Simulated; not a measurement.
# BaCa2As2 (model structure): convergence and level of theory in optics, part 2 of 2

Settings are changed, step by step, from a base run on BaCa2As2 (model structure). The cell was made here by substitution or stacking, whether or not such a phase is known. It was built so: All Mg replaced by Ca and P replaced by As in the P-3m1 structure of BaMg2P2.

DFT, PBE, plane-wave PAW, default files, scalar-relativistic, independent-particle optical response without local fields.

So far, electronic dielectric constant ε∞, mean over x, y and z (by symmetry where fewer were run): step 3 (spectrum) 8.23.

### Step 6. All-electron LAPW

An all-electron basis checks the pseudopotential approximation; it sums at mesh points, without interpolation.

This step: DFT, PBE, all-electron LAPW, scalar-relativistic, independent-particle optical response without local fields.

File input.yaml:

```yaml
crystal:
  lattice:
    - [4.8898083771, 0.0, 0.0]
    - [-2.4449041885, 4.2346982742, 0.0]
    - [0.0, 0.0, 8.025184443]
  atoms:
    - { symbol: Ba, position: [0.0, 0.0, 0.0] }
    - { symbol: As, position: [0.3333333333, 0.6666666667, 0.2556711994] }
    - { symbol: As, position: [0.6666666667, 0.3333333333, 0.7443288006] }
    - { symbol: Ca, position: [0.3333333333, 0.6666666667, 0.6377072594] }
    - { symbol: Ca, position: [0.6666666667, 0.3333333333, 0.3622927406] }
kpoints:
  mp_grid: { grid: [5, 5, 3] }
scf:
  occupations: { method: fixed }
hamiltonian:
  xc: pbe
  pseudopotentials: { kind: all_electron, lapw: {} }
output:
  optics:
    e_range: [0, 22]
    de: 0.05
    sigma: 0.15
    nscf_kmesh: { grid: [9, 9, 4] }
    bands: { spectra_wanted_up_to: 22 }
```

Command:

```console
dft run input.yaml --threads 4 --pin off --max-ram 8192MiB --backend cpu --events-out ev --progress --plain --runs-dir out
```

Numbers of over 12 decimals in the logs are rounded to 6 here.

What it wrote:

```text
[...]
Crystal: 5 atoms, lattice volume = 166.176 Å³
Basis set: ecut = 208.767531602415 eV, 1123 PW (Γ), exchange–correlation at level 2
Bands: 64, of which v1, the nominal top of the filled ones, is band 53 counted from 1 (52 counted from 0)
[...]
k-points: 12 of 75
[...]
SCF 1 converged in 14 iterations: F = -381455.042397 eV  dr2 = 7.85e-12
[...]
SCF converged after 14 iterations
Free energy (F): -381455.042397 eV
[...]
Fermi energy:    7.105292 eV
[...]
(head of the table of spectra)
# eps_inf(xx yy zz) = 8.134490 8.134490 8.432748
# eps_inf_bands = summed_not_served
# eps_inf_summed_bands(xx yy zz) = 8.134490 8.134490 8.432748
# eps_inf_relative_error = 0.0034
# f_sum_n_eff(xx yy zz) = 48.036185 48.036185 48.027544 of n_electrons = 106.000000
# n_bands = 143
# n_bands_set_by = photon_energy
# valid_up_to_ev = 28.622118
# evaluated_top_ev = 359.700000
```

Elapsed: 45 s, on 4 threads of Intel Xeon Platinum 8488C (Sapphire Rapids), shared host; peak memory 1.2 GiB; 2.9 min of CPU time.

Read-outs, printed or worked out from the files:

```
electronic dielectric constant ε∞, mean over x, y and z (by symmetry where fewer were run) : 8.234
centre of weight of the strongest loss peak in the window                                  : 18.76 eV
least direct gap on the mesh                                                               : 1.553 eV
bands summed                                                                               : 143
spectra valid up to                                                                        : 28.62 eV
electrons in the f-sum                                                                     : 48.04
```

The sum runs over mesh points 0.20 Å⁻¹ apart with no interpolation, so peaks are partly noise of the mesh and static values carry its error.

The Im ε, E ∥ x or y has structure finer than the step of the table below, so its rows give means over 0.5 eV, whole bins alone (the curve runs from 0 to 22 eV). Peaks (eV: height): base run 3.25: 9.05, 3.90: 10.3, 5.40: 8.90, 17.55: 1.76; all-electron LAPW 4.00: 10.3, 5.40: 9.00, 17.60: 1.80.

The runs together, line E ∥ x or y. Im ε, E ∥ x or y against photon energy; means over each step:

| photon energy (eV) | base run | all-electron LAPW |
| --- | --- | --- |
| 0.5 | 0 | 0 |
| 1.0 | 8.1e-4 | 0.00162 |
| 1.5 | 1.30 | 1.33 |
| 2.0 | 4.56 | 4.62 |
| 2.5 | 6.57 | 6.38 |
| 3.0 | 8.50 | 8.67 |
| 3.5 | 8.45 | 8.43 |
| 4.0 | 9.88 | 9.83 |
| 4.5 | 8.49 | 8.60 |
| 5.0 | 7.89 | 7.77 |
| 5.5 | 8.20 | 8.26 |
| 6.0 | 4.96 | 4.93 |
| 6.5 | 3.23 | 3.24 |
| 7.0 | 2.41 | 2.42 |
| 7.5 | 1.59 | 1.60 |
| 8.0 | 1.67 | 1.66 |
| 8.5 | 1.33 | 1.33 |
| 9.0 | 0.844 | 0.848 |
| 9.5 | 0.947 | 0.939 |
| 10.0 | 1.29 | 1.31 |
| 10.5 | 0.992 | 0.985 |
| 11.0 | 0.656 | 0.653 |
| 11.5 | 0.598 | 0.602 |
| 12.0 | 0.582 | 0.584 |
| 12.5 | 0.482 | 0.478 |
| 13.0 | 0.437 | 0.441 |
| 13.5 | 0.407 | 0.403 |
| 14.0 | 0.751 | 0.751 |
| 14.5 | 1.00 | 1.01 |
| 15.0 | 0.919 | 0.926 |
| 15.5 | 0.384 | 0.377 |
| 16.0 | 0.586 | 0.579 |
| 16.5 | 0.710 | 0.714 |
| 17.0 | 0.977 | 0.975 |
| 17.5 | 1.56 | 1.57 |
| 18.0 | 0.921 | 0.903 |
| 18.5 | 0.637 | 0.646 |
| 19.0 | 0.440 | 0.444 |
| 19.5 | 0.289 | 0.287 |
| 20.0 | 0.375 | 0.378 |
| 20.5 | 0.381 | 0.379 |
| 21.0 | 0.178 | 0.179 |
| 21.5 | 0.145 | 0.144 |

ε∞ stays at 8.23, the least direct gap stays at 1.55 eV and the centre of weight of the strongest loss peak hardly moves (18.74 to 18.76 eV), in 57 % of the base run's time. This run lacks the estimate for the higher bands; the summed bands alone gave 8.21 in the other. Part of this change is the error of a sum at mesh points without interpolation, not the method.

### Step 7. The ladder

Times are for 4 threads of Intel Xeon Platinum 8488C (Sapphire Rapids), shared host. The series side by side:

| no. | run | least direct gap on the mesh (eV) | electronic dielectric constant ε∞, mean over x, y and z (by symmetry where fewer were run) | centre of weight of the strongest loss peak in the window (eV) | time | memory (GiB) |
| --- | --- | --- | --- | --- | --- | --- |
| 1 | spectrum | 1.553 | 8.229 | 18.74 | 78 s | 2.7 |
| 2 | sum at the mesh points, 8×8×4 (k not converged) | 1.512 | 8.250 | 18.74 | 12 s | 1.0 |
| 3 | norm-conserving files | 1.554 | 8.224 | 18.75 | 2.4 min | 3.9 |
| 4 | all-electron LAPW (k not converged) | 1.553 | 8.234 | 18.76 | 45 s | 1.2 |

### Step 8. What came out

| Quantity | Value |
| --- | --- |
| electronic dielectric constant ε∞, mean over x, y and z (by symmetry where fewer were run) (independent particles) | 8.23 |
| absorption onset, first axis (α over 10⁴ cm⁻¹, or the direct gap if that lies higher) | 1.55 eV |
| main peak of Im epsilon, first axis | 3.91 eV |
| centre of weight of the strongest loss peak in the window, first axis | 18.7 eV |
| photocurrent from vertical transitions in a film 500 nm thick on a perfect mirror (two passes), AM1.5G, no front reflection, all carriers collected | 27.1 mA/cm² |

In words: ε∞ changes by under 1 % in “all-electron LAPW”, “sum at the mesh points, 8×8×4” and “norm-conserving files”. Lines 0.15 eV wide carry a tail of absorption under the direct gap, past the threshold already at 1.43 eV. Across the runs of step 7 the least direct gap on the mesh runs from 1.51 eV (sum at the mesh points, 8×8×4 (k not converged)) to 1.55 eV (norm-conserving files), while the wall time spans a factor of 12. Excitons and phonon-assisted transitions are missing, and so are local fields; PBE gaps are as a rule too small, which pulls the onset down and ε∞ up. In the base run ε includes the program's bounded estimate of what the bands above those summed add. Spin-orbit coupling is left out although heavy atoms are present.

[Logs are printed without paths, hosts, clocks, repeated set-up lines and the standing remarks that a program may print on its own settings, such as how far it seeks lower states.]

[Hosts, paths, dates, database ids (printed as entryN), source tags and the programs' standing remarks are cut or masked in the printed files.]
